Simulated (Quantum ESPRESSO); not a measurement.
**MgCo3C: parallel and opposed starts**

Does MgCo3C prefer parallel or opposed moments, or none?

Program: Quantum ESPRESSO 7.5. Level of theory: PBE; plane waves with GBRV 1.5 PBE potentials, no spin-orbit coupling. Results are calculated unless marked as measured.

### 1. The starting structure

The structure is cubic, space group Pm-3m (No. 221). The conventional cell has a = 3.762 Å, b = 3.762 Å, c = 3.762 Å, α = 90.00°, β = 90.00°, γ = 90.00°. Nearest to Mg lie 12 Co at 2.66 Å. Co has 2 C at 1.88 Å and 4 Mg at 2.66 Å and 8 Co at 2.66 Å nearest. Nearest to C lie 6 Co at 1.88 Å. Farther neighbours are not listed.

The cell comes from Materials Project 2023-11-01, a database of computed structures, and need not be the stable phase.

### 2. Run 1 (ferro +++)

The signs are those of the starting moments on the seeded atoms, the atoms that are given a moment.

pw.in reads:

```
&CONTROL
  calculation = 'scf'
  prefix = 'pwscf'
  outdir = './tmp'
  pseudo_dir = './pseudo'
  disk_io = 'nowf'
/
&SYSTEM
  ibrav = 0
  celldm(1) = 8
  nat = 5
  ntyp = 3
  ecutwfc = 40
  ecutrho = 280
  nbnd = 46
  occupations = 'smearing'
  smearing = 'fd'
  degauss = 0.00367493
  nspin = 2
  starting_magnetization(1) = 0
  starting_magnetization(2) = 0.1176
  starting_magnetization(3) = 0
/
&ELECTRONS
  conv_thr = 1d-08
  electron_maxstep = 150
  mixing_beta = 0.3
/
ATOMIC_SPECIES
Mg     24.3050 mg_pbe_v1.4.uspp.F.UPF
Co     58.9332 co_pbe_v1.2.uspp.F.UPF
C      12.0110 c_pbe_v1.2.uspp.F.UPF
CELL_PARAMETERS alat
   0.8887359027564    0.0000000000000    0.0000000000000
   0.0000000000000    0.8887359027564    0.0000000000000
   0.0000000000000    0.0000000000000    0.8887359027564
ATOMIC_POSITIONS crystal
Mg      0.0000000000    0.0000000000    0.0000000000
Co      0.0000000000    0.5000000000    0.5000000000
Co      0.5000000000    0.0000000000    0.5000000000
Co      0.5000000000    0.5000000000    0.0000000000
C       0.5000000000    0.5000000000    0.5000000000
K_POINTS automatic
8 8 8 0 0 0
```

Started as:

```sh
OMP_NUM_THREADS=1 mpirun -n 2 pw.x -nk 2 -in pw.in > pw.out
```

What it wrote:

```text
Program PWSCF v.7.5 starts

     Message from routine setup:
     using ibrav=0 with symmetry is DISCOURAGED, use correct ibrav instead

     K-points division:     npool     =       2
     Subspace diagonalization in iterative solution of the eigenvalue problem:

     G-vector sticks info
     --------------------
     sticks:   dense  smooth     PW     G-vecs:    dense   smooth      PW
     Sum        1117     641    197                28425    12197    2109

     Using Slab Decomposition

     bravais-lattice index     =            0
     lattice parameter (alat)  =       8.0000  a.u.
     unit-cell volume          =     359.4083 (a.u.)^3
     number of atoms/cell      =            5
     number of atomic types    =            3
     number of electrons       =        65.00
     number of Kohn-Sham states=           46
     kinetic-energy cutoff     =      40.0000  Ry
     charge density cutoff     =     280.0000  Ry
     scf convergence threshold =      1.0E-08
     mixing beta               =       0.3000
     number of iterations used =            8  plain     mixing
     Exchange-correlation= SLA  PW   PBE  PBE
                           (   1   4   3   4   0   0   0)

     celldm(1)=   8.000000  celldm(2)=   0.000000  celldm(3)=   0.000000
     celldm(4)=   0.000000  celldm(5)=   0.000000  celldm(6)=   0.000000

     crystal axes: (cart. coord. in units of alat)
               a(1) = (   0.888736   0.000000   0.000000 )
               a(2) = (   0.000000   0.888736   0.000000 )
               a(3) = (   0.000000   0.000000   0.888736 )

     reciprocal axes: (cart. coord. in units 2 pi/alat)
               b(1) = (  1.125194  0.000000  0.000000 )
               b(2) = (  0.000000  1.125194  0.000000 )
               b(3) = (  0.000000  0.000000  1.125194 )

     PseudoPot. # 1 for Mg read from file:
     mg_pbe_v1.4.uspp.F.UPF
     Pseudo is Ultrasoft, Zval = 10.0
     Generated by new atomic code, or converted to UPF format
     Using radial grid of  821 points,  7 beta functions with:
                l(1) =   0
                l(2) =   0
                l(3) =   0
                l(4) =   1
                l(5) =   1
                l(6) =   2
                l(7) =   2
     Q(r) pseudized with  8 coefficients,  rinner =    1.200   1.200   1.200
                                                       1.200   1.200

     PseudoPot. # 2 for Co read from file:
     co_pbe_v1.2.uspp.F.UPF
     Pseudo is Ultrasoft + core correction, Zval = 17.0
     Generated by new atomic code, or converted to UPF format
     Using radial grid of  863 points,  6 beta functions with:
                l(1) =   0
                l(2) =   0
                l(3) =   1
                l(4) =   1
                l(5) =   2
                l(6) =   2
     Q(r) pseudized with  8 coefficients,  rinner =    1.200   1.200   1.200
                                                       1.200   1.200

     PseudoPot. # 3 for C  read from file:
     c_pbe_v1.2.uspp.F.UPF
     Pseudo is Ultrasoft + core correction, Zval =  4.0
     Generated by new atomic code, or converted to UPF format
     Using radial grid of  721 points,  4 beta functions with:
                l(1) =   0
                l(2) =   0
                l(3) =   1
                l(4) =   1
     Q(r) pseudized with  8 coefficients,  rinner =    1.100   1.100   1.100

     atomic species   valence    mass     pseudopotential
     Mg               10.00    24.30500     Mg( 1.00)
     Co               17.00    58.93320     Co( 1.00)
     C                 4.00    12.01100     C ( 1.00)

     Starting magnetic structure
     atomic species   magnetization
     Mg              0.000
     Co              0.118
     C               0.000

     48 Sym. Ops., with inversion, found

   Cartesian axes

     site n.     atom                  positions (alat units)
         1        Mg     tau(   1) = (   0.0000000   0.0000000   0.0000000  )
         2        Co     tau(   2) = (   0.0000000   0.4443680   0.4443680  )
         3        Co     tau(   3) = (   0.4443680   0.0000000   0.4443680  )
         4        Co     tau(   4) = (   0.4443680   0.4443680   0.0000000  )
         5        C      tau(   5) = (   0.4443680   0.4443680   0.4443680  )

     number of k points=    35  Fermi-Dirac smearing, width (Ry)=  0.0037
                       cart. coord. in units 2pi/alat
        k(    1) = (   0.0000000   0.0000000   0.0000000), wk =   0.0019531
        k(    2) = (   0.0000000   0.0000000   0.1406492), wk =   0.0117188
        k(    3) = (   0.0000000   0.0000000   0.2812984), wk =   0.0117188
        k(    4) = (   0.0000000   0.0000000   0.4219476), wk =   0.0117188
        k(    5) = (   0.0000000   0.0000000  -0.5625968), wk =   0.0058594
        [... 30 further k-points ...]

     Dense  grid:    28425 G-vectors     FFT dimensions: (  40,  40,  40)

     Smooth grid:    12197 G-vectors     FFT dimensions: (  30,  30,  30)

     Check: negative core charge=   -0.000040
     Generating pointlists ...
     new r_m :   0.2592 (alat units)  2.0738 (a.u.) for type    1
     new r_m :   0.1833 (alat units)  1.4664 (a.u.) for type    2
     new r_m :   0.1833 (alat units)  1.4664 (a.u.) for type    3

     Initial potential from superposition of free atoms

     starting charge      61.6997, renormalised to      65.0000
     Starting wfcs are   48 randomized atomic wfcs

     Self-consistent Calculation

     iteration #  1     ecut=    40.00 Ry     beta= 0.30
     Davidson diagonalization with overlap
     ethr =  1.00E-02,  avg # of iterations =  4.9

     total energy              =   -1022.80400568 Ry
     estimated scf accuracy    <      32.17865242 Ry

     total magnetization       =     2.77 Bohr mag/cell
     absolute magnetization    =     3.02 Bohr mag/cell

     iteration #  2     ecut=    40.00 Ry     beta= 0.30
     Davidson diagonalization with overlap
     ethr =  1.00E-02,  avg # of iterations =  3.2

     total energy              =   -1029.99852470 Ry
     estimated scf accuracy    <      18.45866245 Ry

     total magnetization       =     0.43 Bohr mag/cell
     absolute magnetization    =     0.66 Bohr mag/cell

     iteration #  3     ecut=    40.00 Ry     beta= 0.30
     Davidson diagonalization with overlap
     ethr =  1.00E-02,  avg # of iterations =  2.0

     total energy              =   -1032.28595000 Ry
     estimated scf accuracy    <       0.25359242 Ry

     total magnetization       =     3.22 Bohr mag/cell
     absolute magnetization    =     3.61 Bohr mag/cell

     [... further iterations left out ...]

     iteration # 13     ecut=    40.00 Ry     beta= 0.30
     Davidson diagonalization with overlap
     ethr =  6.17E-09,  avg # of iterations =  1.6

     total energy              =   -1032.29611009 Ry
     estimated scf accuracy    <       0.00000051 Ry

     total magnetization       =     1.02 Bohr mag/cell
     absolute magnetization    =     1.36 Bohr mag/cell

     iteration # 14     ecut=    40.00 Ry     beta= 0.30
     Davidson diagonalization with overlap
     ethr =  7.86E-10,  avg # of iterations =  1.5

     total energy              =   -1032.29611022 Ry
     estimated scf accuracy    <       0.00000006 Ry

     total magnetization       =     1.02 Bohr mag/cell
     absolute magnetization    =     1.36 Bohr mag/cell

     iteration # 15     ecut=    40.00 Ry     beta= 0.30
     Davidson diagonalization with overlap
     ethr =  8.84E-11,  avg # of iterations =  2.0

     total energy              =   -1032.29611026 Ry
     estimated scf accuracy    <       0.00000002 Ry

     total magnetization       =     1.02 Bohr mag/cell
     absolute magnetization    =     1.36 Bohr mag/cell

     iteration # 16     ecut=    40.00 Ry     beta= 0.30
     Davidson diagonalization with overlap
     ethr =  3.51E-11,  avg # of iterations =  2.0

     Magnetic moment per site  (integrated on atomic sphere of radius R)
     atom   1 (R=0.259)  charge=  8.7711  magn= -0.0252
     atom   2 (R=0.183)  charge= 14.1186  magn=  0.3767
     atom   3 (R=0.183)  charge= 14.1186  magn=  0.3767
     atom   4 (R=0.183)  charge= 14.1186  magn=  0.3767
     atom   5 (R=0.183)  charge=  2.8879  magn= -0.0394

     End of self-consistent calculation

     [... lines left out ...]
     the Fermi energy is    14.9405 ev

!    total energy              =   -1032.29611029 Ry
     estimated scf accuracy    <          3.7E-09 Ry
     smearing contrib. (-TS)   =      -0.00175087 Ry
     internal energy E=F+TS    =   -1032.29435941 Ry

     The total energy is F=E-TS. E is the sum of the following terms:
     one-electron contribution =    -625.65780451 Ry
     hartree contribution      =     344.52300187 Ry
     xc contribution           =    -118.71310048 Ry
     ewald contribution        =    -632.44645629 Ry

     total magnetization       =     1.02 Bohr mag/cell
     absolute magnetization    =     1.36 Bohr mag/cell

     convergence has been achieved in  16 iterations

=------------------------------------------------------------------------------=
   JOB DONE.
=------------------------------------------------------------------------------=
```

Run time: 58 s. Hardware: 2 MPI ranks of Arm Neoverse V2, shared host; peak memory 0.31 GiB.

Spin moment in the atom's sphere by atom:

```csv
atom,spin moment in the atom's sphere (μB)
Mg1,-0.025
Co2,0.377
Co3,0.377
Co4,0.377
C5,-0.039
```

This step gave:

```
smearing term TS       : 0.02382 eV
magnetization          : 1.022 μB
absolute magnetization : 1.363 μB
final state            : ferromagnetic
```

Spin density in the ac plane at fractional y = 0.500, with atoms of Co and C within 0.2 Å of it.

Ten even steps from '_' (0.0 e/Å³) to '@' (1.3 e/Å³), each cell a mean:
```
__________::==++==..________
____________..__..__________
____________________________
____________________________
....______________________..
**--____________________..==
@@--______________________++
##--____________________..==
--..______________________::
____________________________
____________________________
____________________________
__________..------..________
__________--##@@**..________
```
Columns run along a (3.8 Å), rows up along c (3.8 Å). Atoms in or near the plane, at fractional coordinates: Co at (0.00, 0.50), Co at (0.50, 0.00), C at (0.50, 0.50).

Valence density in the ac plane at fractional y = 0.500, with atoms of Co and C within 0.2 Å of it. It is the smooth field of the valence electrons, not physical close to the nuclei.

Ten steps, logarithmic in the rise over the least value, from '0' (0 e/Å³) to '9' (43 e/Å³), each cell a mean:
```
00002589741000
00001356521000
00000123210000
21101112110011
54211222211124
87422233321257
98522332322369
97422233321258
65211223221135
22101122211012
00000122210000
00001245421000
00002578741000
00002699852000
```
Columns run along a (3.8 Å), rows up along c (3.8 Å). Atoms in or near the plane, at fractional coordinates: Co at (0.00, 0.50), Co at (0.50, 0.00), C at (0.50, 0.50).

(Part 1 of 2 ends here.)

[Logs and program files are shortened in this print: banners, set-up blocks, solver, clock and traceback lines can be left out without a mark of their own.]

[Logs are printed without paths, hosts, clocks, repeated set-up lines and the standing remarks that a program may print on its own settings, such as how far it seeks lower states.]

[Hosts, paths, dates, database ids (printed as entryN), source tags and the programs' standing remarks are cut or masked in the printed files.]

[Where a cell is said to come from a database of computed structures, the database is the Materials Project.]
